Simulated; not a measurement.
# hypothetical GdV2Sn2: which magnetic order is lowest

Aim: find out whether hypothetical GdV2Sn2 carries moments, and which collinear order costs least.

Method: PBE with U = 4.8 eV on Gd f; plane-wave spin-polarised DFT, collinear, default PAW files, relaxation of atoms and cell.

## (1) The starting structure

The structure is tetragonal, space group I4/mmm (No. 139). Conventional cell: a = 4.386 Å, b = 4.386 Å, c = 10.244 Å, α = 90.00°, β = 90.00°, γ = 90.00°. Gd has 8 V at 3.37 Å and 10 Sn at 3.39 to 3.76 Å nearest. V has 4 Sn at 2.50 Å and 4 V at 3.10 Å and 4 Gd at 3.37 Å nearest. Nearest to Sn lie 4 V at 2.50 Å and 1 Sn at 2.73 Å and 5 Gd at 3.39 to 3.76 Å. invented: CeNi2Ge2 (I4/mmm) with Gd for Ce, V for Ni, Sn for Ge. Farther neighbours are not listed.

## (2) A first, coarse relaxation

Cell and atoms are relaxed together, until forces and stress fall under their thresholds.

Input file input.yaml:

```yaml
crystal:
  lattice:
    - [-2.193158, 2.193158, 5.122092]
    - [2.193158, -2.193158, 5.122092]
    - [2.193158, 2.193158, -5.122092]
  atoms:
    - { symbol: Gd, position: [0.0, 0.0, 0.0], spin: 7.0 }
    - { symbol: V, position: [0.25, 0.75, 0.5] }
    - { symbol: V, position: [0.75, 0.25, 0.5] }
    - { symbol: Sn, position: [0.63302577, 0.63302577, 0.0] }
    - { symbol: Sn, position: [0.36697423, 0.36697423, 0.0] }
magnetization:
  spin_polarized: true
kpoints:
  mp_grid: { grid: [8, 8, 8] }
hamiltonian:
  xc: pbe
  hubbard: { sites: [{ species: Gd, l: f, u_eff: 4.8 }] }
scf:
  occupations: { method: fermi_dirac, width: 0.05 }
  lower_state_search: "off"
relax:
  adjacent_minimum: "off"
  f_tol: 0.05
  max_steps: 40
  cell: { stress_tol: 0.5 }
```

Launch:

```console
dft run input.yaml --threads 2 --pin off --max-ram 5120MiB --backend cpu --events-out ev --progress --plain --runs-dir out
```

Numbers of over 12 decimals in the logs are rounded to 6 here.

The log of the run:

```text
Gd: projections on atomic orbitals take those of the free atom [Kr 4d10] 4f7 5s2 5p6 5d1 6s2, of charge +0.00 (hamiltonian.pseudopotentials.projection_atoms); the dataset's partial waves leave at most 2.5e-4 of an orbital's norm unspanned inside its sphere
V: projections on atomic orbitals take those of the free atom [Ne] 3s2 3p6 3d3 4s2, of charge +0.00 (hamiltonian.pseudopotentials.projection_atoms); the dataset's partial waves leave at most 5.8e-7 of an orbital's norm unspanned inside its sphere
Sn: projections on atomic orbitals take those of the free atom [Kr] 4d10 5s2 5p2, of charge +0.00 (hamiltonian.pseudopotentials.projection_atoms); the dataset's partial waves leave at most 5.0e-6 of an orbital's norm unspanned inside its sphere
Engine: dft, aarch64-unknown-linux-gnu
Pseudopotentials: kind: paw
Pseudopotential: Gd, paw, valence charge 18, recommended cutoff 420 eV (normal), Gd.paw
Pseudopotential: V, paw, valence charge 13, recommended cutoff 420 eV (normal), V.paw
Pseudopotential: Sn, paw, valence charge 14, recommended cutoff 420 eV (normal), Sn.paw
Functional definition: PBE
  parameter kappa = 0.804
  parameter beta = 0.066725
  exchange = pbe_x(kappa = kappa, mu = beta*pi^2/3)
  correlation = pbe_c(beta = beta)
Crystal: 5 atoms, lattice volume = 98.548 Å³
Basis set: ecut = 420 eV, 1929 PW (Γ), exchange–correlation on 90×90×90 points (8 copies of the dense FFT grid, shifted against one another)
Bands: 48, of which v1, the nominal top of the filled ones, is band 36 counted from 1 (35 counted from 0)
Symmetry: 16 space group operations
Space group: I4/mmm (ITA 139), of the structure as read, at distance tolerance 4.6e-5 Å
Magnetic group: BNS 139.531 (UNI 1191), of the structure as read, at distance tolerance 4.6e-5 Å
k-points: 59 of 512
Non-local potential: Gd, projectors of the file, l = 0: 3, l = 1: 2, l = 2: 2, l = 3: 3
Non-local potential: V, projectors of the file, l = 0: 3, l = 1: 2, l = 2: 3, l = 3: 1
Non-local potential: Sn, projectors of the file, l = 0: 2, l = 1: 2, l = 2: 2, l = 3: 2
PAW form: soft (Blöchl's): semilocal exchange-correlation on the pseudo side does not see the compensation charge
PAW one-centre angular grid: Gd, 590 points (default); XC on 64 Gauss nodes
PAW one-centre angular grid: V, 590 points (default); XC on 64 Gauss nodes
PAW one-centre angular grid: Sn, 590 points (default); XC on 64 Gauss nodes
Initial density: superposition of atomic densities (chi_scale 0.1, normalization cell, long waves kept (reshape's long-wave potential 0.00 eV rms))
Starting moments: Σ|m| = 7 μB on 1 of 5 sites
Initial wavefunctions: pseudopotential atomic-orbital guess
Functional: x = pbe(κ = 0.804, μ = 0.219515), c = pbe(β = 0.066725)
SCF iter   1: F=—  HF=-27201.906075 eV  |F-HF|=—  |Δ(HF+E_count)|=         —  Δρ=1.71e-1 (↑1.43e-1 ↓1.71e-1)  dr2=2.79e0  dr2_m=2.19e1  M=7.803 μB ∫|m|=7.887 μB  β_m=1.00  ethr=3.10e-3  ⟨swp⟩=6.3  Hψ=20675  notcnv=0
preconditioner: auto → Kerker (q_TF=auto, 2.589 Å⁻¹)  [metal: Δε(μ)=0.013 eV  Ē_g=13.529 eV  σ=0.050 eV  W_gap=0.06  n_scr=32 (ndim 8)  ℏωp=27.5 eV  f_vac=0.000  D(μ)=4.93/eV (n_scr^D=36)]
spin=Collinear: Kerker preconditioning applied to the charge; magnetization (m = ρ↑ − ρ↓) channel mixes plain (no charge-response kernel on spin).
SCF iter   2: F=—  HF=-27197.447218 eV  |F-HF|=—  |Δ(HF+E_count)|=    4.46e0  Δρ=2.50e-2 (↑1.49e-2 ↓2.50e-2)  dr2=1.80e0  dr2_m=1.26e-1  M=7.624 μB ∫|m|=7.728 μB  β_m=0.30  ethr=3.10e-3  ⟨swp⟩=2.5  Hψ=13120  notcnv=0  defer=200
SCF iter   3: F=—  HF=-27201.089159 eV  |F-HF|=—  |Δ(HF+E_count)|=    3.64e0  Δρ=1.24e-2 (↑1.08e-2 ↓1.24e-2)  dr2=4.00e-1  dr2_m=7.75e-2  M=7.619 μB ∫|m|=7.718 μB  β_m=0.30  ethr=2.50e-3  ⟨swp⟩=2.1  Hψ=9964  notcnv=0  defer=205
[...]
relax step   6: F+E_penalty+E_count = -27205.84755640 eV  Δ(F+E_penalty+E_count) = +4.005e-2 eV  max|allowed force component| = 1.226e0 eV/Å  Δτ_max = 0.1011 Å  P = -0.753 GPa  Ω = 104.463 Å³  energy of the carried Pulay correction = -2.712e-3 eV  (10 SCF iters, dr2 threshold 5.00e-7 eV, rejected (line search))
relax step   8: F+E_penalty+E_count = -27205.95788705 eV  Δ(F+E_penalty+E_count) = -2.942e-4 eV  max|allowed force component| = 2.067e-2 eV/Å  Δτ_max = 0.0011 Å  P = -0.212 GPa  Ω = 105.696 Å³  energy of the carried Pulay correction = -3.257e-3 eV  (6 SCF iters, dr2 threshold 5.00e-7 eV, accepted)
relax step  10: F+E_penalty+E_count = -27206.09351255 eV  Δ(F+E_penalty+E_count) = -2.846e-2 eV  max|allowed force component| = 3.640e-2 eV/Å  Δτ_max = 0.0021 Å  P = +0.514 GPa  Ω = 106.100 Å³  energy of the carried Pulay correction = -1.876e-4 eV  (8 SCF iters, dr2 threshold 5.00e-7 eV, accepted)
relax step  12: F+E_penalty+E_count = -27206.09769579 eV  Δ(F+E_penalty+E_count) = -4.330e-4 eV  max|allowed force component| = 1.368e-2 eV/Å  Δτ_max = 0.0000 Å  P = +0.053 GPa  Ω = 106.414 Å³  stress off target by 1.14e-1 GPa  SCF on the basis re-selected at this cell (its energy is not comparable with the rows above)  (4 SCF iters)
basis re-selected at this cell: Δ(F+E_penalty+E_count) = -4.330e-4 eV, ΔP = -0.003 GPa vs the last step (what re-selecting the basis moved, of the pressure what is left beyond the Pulay correction that the steps carried, after the strain that the cell walked since its last selection, with what the two solves' SCF thresholds leave and, on support functions, any second-order correction that the steps lacked; it is no m [...]
SCF converged after 4 iterations
Magnetization: 7.0976 μB (39.5488 up, 32.4512 down)
Absolute magnetization: 7.6220 μB (∫|ρ↑−ρ↓|, with the PAW one-centre terms)
Spin contamination: 0.0988 ħ² per cell (⟨S²⟩ above its minimum at these occupations)
Per-site moments (μB) at R_I (Å): [(7.161126, 1.327134), (-0.090933, 1.113537), (-0.090933, 1.113537), (-0.011452, 1.113537), (-0.011452, 1.113537)]
Free energy (F): -27206.097696 eV
Harris-Foulkes:  -27206.097696 eV  (|F-HF|=8.00e-10)
Internal energy: -27206.079283 eV  (E = F + TS)
E sigma→0 (E₀):  -27206.088490 eV
Entropy (-TS):   -0.018412 eV (-3.682 meV/atom)
Fermi energy:    13.643918 eV
--- Per-component energies (eV) ---
  E_band       = -483.226654
  E_kinetic    = 1451.940232
  E_local      = -5646.462890  (includes V_loc(G=0)·N_el)
  E_nonlocal   = 132.190154
  E_hartree    = 2794.298210
  E_xc         = -1259.426651
  E_vxc        = -776.549962  (∫ρ·V_xc dr)
  E_hubbard    = 0.065870  (on-site DFT+U / exact-exchange correction)
  E_vhub       = -16.716386  (the Hubbard potential's part of the band-sum identity)
  E_paw        = -16951.160581  (= ΣΔE_a)
  E_vpaw       = -1216.224577  (= ΣTr[D̂ρ^β])
  E_aug_tail   = 0.000509  (compensation charges beyond the density's cutoff)
  E_ewald      = -7727.524136
  E_smearing   = -0.018412  (= −TS)
  E_closure    = 0.000000  (closes the sum)
  Σ components = -27206.097696   (vs F -27206.097696, Δ=0.00e0)
--- Forces (eV/Å), atoms counted from 1 ---
  atom   1  Gd     0.00000000     0.00000000     0.00000000
  atom   2  V     -0.00000000    -0.00000000     0.00000000
  atom   3  V      0.00000000     0.00000000     0.00000000
  atom   4  Sn     0.00000000    -0.00000000     0.01368335
  atom   5  Sn     0.00000000     0.00000000    -0.01368335
  max |Σ_I F_I| component: 6.94e-18 eV/Å
--- Stress (GPa, compression-positive) ---
        0.022744       0.000000       0.000000
        0.000000       0.022744       0.000000
        0.000000      -0.000000       0.113970
  P = ⅓ Tr σ = 0.0532 GPa (0.532 kbar)
Occupation matrices written to <dir>
--- Relaxed structure (10 steps of the walk, 9 accepted, 2 SCFs on fresh bases) ---
  F+E_penalty+E_count = -27206.09769579 eV   max|allowed force component| = 1.368e-2 eV/Å   (the final SCF, on the basis selected at the relaxed cell)
  cell:  # Å, volume = 106.4138 Å³
    - [-2.034886, 2.034886, 6.424774]
    - [2.034886, -2.034886, 6.424774]
    - [2.034886, 2.034886, -6.424774]
  atoms:
    - { symbol: Gd, position: [1.312364844171117e-19, 1.312364844171117e-19, 0] }
    - { symbol: V, position: [0.250000, 0.750000, 0.500000] }
    - { symbol: V, position: [0.750000, 0.250000, 0.500000] }
    - { symbol: Sn, position: [0.611954, 0.611954, 0] }
    - { symbol: Sn, position: [0.388046, 0.388046, 0] }
```

It took 5.3 min on 2 threads of Arm Neoverse V1, shared host; peak memory 1 GiB.

Relaxation path:

| step | energy less that of the first step (eV) | largest force component (eV/Å) | pressure (GPa) | volume (Å³) |
| --- | --- | --- | --- | --- |
| 1 | 0.0000 | 1.6375 | 17.49 | 98.55 |
| 2 | -0.8417 | 0.6067 | 4.72 | 107.38 |
| 3 | -1.2491 | 0.2683 | 0.86 | 109.96 |
| 4 | -1.5916 | 0.0633 | -0.72 | 109.77 |
| 5 | -1.8020 | 0.5887 | -0.89 | 108.26 |
| 6 | -1.7619 | 1.2256 | -0.75 | 104.46 |
| 7 | -1.8720 | 0.0174 | 0.48 | 105.04 |
| 8 | -1.8723 | 0.0207 | -0.21 | 105.70 |
| 9* | -1.9794 | 0.0008 | 1.21 | 105.70 |
| 10 | -2.0079 | 0.0364 | 0.51 | 106.10 |
| 11 | -2.0116 | 0.0142 | 0.06 | 106.41 |
| 12* | -2.0121 | 0.0137 | 0.05 | 106.41 |

Relaxation steps marked * repeat the geometry before them on a plane-wave basis chosen anew for their cell, so energy and pressure can jump there. Relaxation step 6 was tried and not accepted.

The run keeps the 16 symmetry operations that it works with, so distortions that break them were not tested.

| cell as run | before | after | change |
| --- | --- | --- | --- |
| a (Å) | 5.988 | 7.040 | +17.6 % |
| b (Å) | 5.988 | 7.040 | +17.6 % |
| c (Å) | 5.988 | 7.040 | +17.6 % |
| α (°) | 137.03 | 146.40 | +6.8 % |
| β (°) | 137.03 | 146.40 | +6.8 % |
| γ (°) | 62.39 | 48.26 | -22.7 % |
| volume (Å³/atom) | 19.71 | 21.28 | +8.0 % |

The atoms that moved most (Å, as changes of fractional coordinates times the final cell):

| atom | dx | dy | dz | length |
| --- | --- | --- | --- | --- |
| Sn5 | 0.000 | 0.000 | 0.271 | 0.271 |
| Sn4 | 0.000 | 0.000 | -0.271 | 0.271 |

The relaxation ends with a largest force component of 0.014 eV/Å and a pressure of 0.05 GPa.

## (3) Relaxing the structure

This relaxation starts from the cell in which the run before ended, with a plane-wave basis chosen for that cell.

input.yaml, the sections that differ from step 2:

```yaml
crystal:
  lattice:
    - [-2.03488609, 2.03488609, 6.42477434]
    - [2.03488609, -2.03488609, 6.42477434]
    - [2.03488609, 2.03488609, -6.42477434]
  atoms:
    - { symbol: Gd, position: [0.0, 0.0, 0.0], spin: 7.0 }
    - { symbol: V, position: [0.25, 0.75, 0.5] }
    - { symbol: V, position: [0.75, 0.25, 0.5] }
    - { symbol: Sn, position: [0.61195431, 0.61195431, 0.0] }
    - { symbol: Sn, position: [0.38804569, 0.38804569, 0.0] }
kpoints:
  mp_grid: { grid: [12, 12, 12] }
relax:
  adjacent_minimum: "off"
  f_tol: 0.01
  max_steps: 60
  cell: {}
# magnetization, hamiltonian, scf: as in step 2
```

The log of the run:

```text
basis.fft_grid_basis auto: the FFT boxes are laid along the combinations [[1, 0, 1], [0, 1, 1], [0, 0, 1]] of the cell's own vectors, 4.070, 4.070 and 7.040 Å long. The dense box has 30×30×48 points. Along the cell's own vectors, as sized, it would have 48×48×48, 2.56 times as many. Of the 16 symmetry operations that the crystal satisfies within crystal.symmetry.tolerance (time reversal apart; of a slab, those that k [...]
[...]
Crystal: 5 atoms, lattice volume = 106.414 Å³
Basis set: ecut = 420 eV, 2113 PW (Γ), FFT grids on a1+a3, a2+a3, a3, exchange–correlation on 60×60×96 points (8 copies of the dense FFT grid, shifted against one another)
Bands: 48, of which v1, the nominal top of the filled ones, is band 36 counted from 1 (35 counted from 0)
Symmetry: 16 space group operations
[...]
k-points: 163 of 1728
[...]
Starting moments: Σ|m| = 7 μB on 1 of 5 sites
[...]
SCF iter   1: F=—  HF=-27203.892226 eV  |F-HF|=—  |Δ(HF+E_count)|=         —  Δρ=1.65e-1 (↑1.41e-1 ↓1.65e-1)  dr2=4.74e0  dr2_m=2.18e1  M=7.373 μB ∫|m|=8.049 μB  β_m=1.00  ethr=3.10e-3  ⟨swp⟩=6.8  Hψ=57622  notcnv=0
[...]
SCF iter  15: F=-27206.097075 eV  HF=-27206.097075 eV  |F-HF|=1.99e-9  |Δ(HF+E_count)|=   6.06e-8  Δρ=2.29e-6 (↑1.90e-6 ↓2.29e-6)  dr2=1.15e-9  dr2_m=3.85e-9  M=7.097 μB ∫|m|=7.631 μB  ethr=1.39e-10  ⟨swp⟩=4.9  Hψ=54043  notcnv=0
SCF 1 converged in 15 iterations: F = -27206.097075 eV  dr2 = 1.15e-9
[...]
relax step   1: F+E_penalty+E_count = -27206.09707522 eV  Δ(F+E_penalty+E_count) = +0.000e0 eV  max|allowed force component| = 1.682e-2 eV/Å  Δτ_max = 0.0000 Å  P = +0.063 GPa  Ω = 106.414 Å³  (15 SCF iters, dr2 threshold 1.00e-7 eV, accepted)
[...]
relax step   2: F+E_penalty+E_count = -27206.09694483 eV  Δ(F+E_penalty+E_count) = +1.304e-4 eV  max|allowed force component| = 3.553e-2 eV/Å  Δτ_max = 0.0035 Å  P = -0.067 GPa  Ω = 106.597 Å³  energy of the carried Pulay correction = -6.219e-5 eV  (7 SCF iters, dr2 threshold 3.40e-8 eV, rejected (line search))
[...]
relax step   4: F+E_penalty+E_count = -27206.09712225 eV  Δ(F+E_penalty+E_count) = -2.895e-5 eV  max|allowed force component| = 3.455e-4 eV/Å  Δτ_max = 0.0000 Å  P = -0.002 GPa  Ω = 106.496 Å³  stress off target by 5.52e-3 GPa  SCF on the basis re-selected at this cell (its energy is not comparable with the rows above)  (4 SCF iters)
[...]
SCF converged after 4 iterations
Magnetization: 7.0976 μB (39.5488 up, 32.4512 down)
Absolute magnetization: 7.6340 μB (∫|ρ↑−ρ↓|, with the PAW one-centre terms)
[...]
Per-site moments (μB) at R_I (Å): [(7.163540, 1.327576), (-0.094076, 1.113588), (-0.094076, 1.113588), (-0.010947, 1.113588), (-0.010947, 1.113588)]
Free energy (F): -27206.097122 eV
[...]
Internal energy: -27206.077576 eV  (E = F + TS)
E sigma→0 (E₀):  -27206.087349 eV
Entropy (-TS):   -0.019546 eV (-3.909 meV/atom)
Fermi energy:    13.622579 eV
[...]
--- Forces (eV/Å), atoms counted from 1 ---
  atom   1  Gd     0.00000000     0.00000000    -0.00000000
  atom   2  V      0.00000000    -0.00000000    -0.00000000
  atom   3  V     -0.00000000    -0.00000000     0.00000000
  atom   4  Sn    -0.00000000    -0.00000000     0.00034551
  atom   5  Sn     0.00000000     0.00000000    -0.00034551
  max |Σ_I F_I| component: 9.76e-18 eV/Å
--- Stress (GPa, compression-positive) ---
       -0.005517       0.000000      -0.000000
        0.000000      -0.005517       0.000000
       -0.000000       0.000000       0.003612
  P = ⅓ Tr σ = -0.0025 GPa (-0.025 kbar)
Occupation matrices written to <dir>
--- Relaxed structure (3 steps of the walk, 2 accepted, 1 SCFs on fresh bases) ---
[...]
cell:  # Å, volume = 106.4961 Å³
    - [-2.035005, 2.035005, 6.428986]
    - [2.035005, -2.035005, 6.428986]
    - [2.035005, 2.035005, -6.428986]
  atoms:
    - { symbol: Gd, position: [0, 0, 0] }
    - { symbol: V, position: [0.250000, 0.75, 0.500000] }
    - { symbol: V, position: [0.75, 0.250000, 0.500000] }
    - { symbol: Sn, position: [0.612041, 0.612041, 0] }
    - { symbol: Sn, position: [0.387959, 0.387959, 0] }
```

Wall time 4.8 min (2 threads); peak memory 1.8 GiB; 9.3 min of CPU time.

Little changed from the start: no atom moved by 0.005 Å and no cell edge by 0.1 %.

## (4) Order 1, typed as ferro +

The first start has every moment pointing the same way.

input.yaml, the sections that differ from step 3:

```yaml
crystal:
  lattice:
    - [-2.03500546, 2.03500546, 6.42898593]
    - [2.03500546, -2.03500546, 6.42898593]
    - [2.03500546, 2.03500546, -6.42898593]
  atoms:
    - { symbol: Gd, position: [0.0, 0.0, 0.0], spin: 7.0 }
    - { symbol: V, position: [0.25, 0.75, 0.5] }
    - { symbol: V, position: [0.75, 0.25, 0.5] }
    - { symbol: Sn, position: [0.61204083, 0.61204083, 0.0] }
    - { symbol: Sn, position: [0.38795917, 0.38795917, 0.0] }
checkpoint:
  write: ground.run
  compress: false
  write_wavefunctions: false
  write_every: 100000
# magnetization, kpoints, hamiltonian, scf: as in step 3
# relax: removed
```

The log of the run:

```text
[...]
Crystal: 5 atoms, lattice volume = 106.496 Å³
Basis set: ecut = 420 eV, 2113 PW (Γ), FFT grids on a1+a3, a2+a3, a3
Bands: 48, of which v1, the nominal top of the filled ones, is band 36 counted from 1 (35 counted from 0)
Symmetry: 16 space group operations
[...]
k-points: 163 of 1728
[...]
Starting moments: Σ|m| = 7 μB on 1 of 5 sites
[...]
SCF iter   1: F=—  HF=-27203.891318 eV  |F-HF|=—  |Δ(HF+E_count)|=         —  Δρ=1.65e-1 (↑1.41e-1 ↓1.65e-1)  dr2=4.74e0  dr2_m=2.18e1  M=7.374 μB ∫|m|=8.050 μB  β_m=1.00  ethr=3.10e-3  ⟨swp⟩=6.8  Hψ=57619  notcnv=0
[...]
SCF iter  15: F=-27206.097143 eV  HF=-27206.097143 eV  |F-HF|=2.07e-9  |Δ(HF+E_count)|=   6.14e-8  Δρ=2.42e-6 (↑2.01e-6 ↓2.42e-6)  dr2=1.21e-9  dr2_m=4.36e-9  M=7.097 μB ∫|m|=7.632 μB  ethr=8.80e-11  ⟨swp⟩=3.0  Hψ=35175  notcnv=0
SCF 1 converged in 15 iterations: F = -27206.097143 eV  dr2 = 1.21e-9
[...]
SCF converged after 15 iterations
Magnetization: 7.0975 μB (39.5487 up, 32.4513 down)
Absolute magnetization: 7.6342 μB (∫|ρ↑−ρ↓|, with the PAW one-centre terms)
[...]
Per-site moments (μB) at R_I (Å): [(7.163553, 1.327576), (-0.094138, 1.113588), (-0.094138, 1.113588), (-0.010941, 1.113588), (-0.010941, 1.113588)]
Free energy (F): -27206.097143 eV
[...]
Internal energy: -27206.077595 eV  (E = F + TS)
E sigma→0 (E₀):  -27206.087369 eV
Entropy (-TS):   -0.019547 eV (-3.909 meV/atom)
Fermi energy:    13.622588 eV
[...]
Occupation matrices written to <dir>
```

Run time: 1.7 min. Hardware: 2 threads; peak memory 1.5 GiB; 3.2 min of CPU time.

Reading the cycles: dr2 is the Hartree energy of the density residual (eV), the measure of convergence; HF is the Harris–Foulkes estimate of the energy, which meets the free energy F at convergence.

Site moment by atom:

| atom | site moment (μB) |
| --- | --- |
| Gd1 | 7.16 |
| V2 | -0.09 |
| V3 | -0.09 |
| Sn4 | -0.01 |
| Sn5 | -0.01 |

The run ends ferromagnetic, with moments up to 7.16 μB.

(Part 1 of 2 ends here.)

[Logs and program files are shortened in this print: banners, set-up blocks, solver, clock and traceback lines can be left out without a mark of their own.]

[Logs are printed without paths, hosts, clocks, repeated set-up lines and the standing remarks that a program may print on its own settings, such as how far it seeks lower states.]

[Hosts, paths, dates, database ids (printed as entryN), source tags and the programs' standing remarks are cut or masked in the printed files.]

[Where a cell is said to come from a database of computed structures, the database is the Materials Project.]
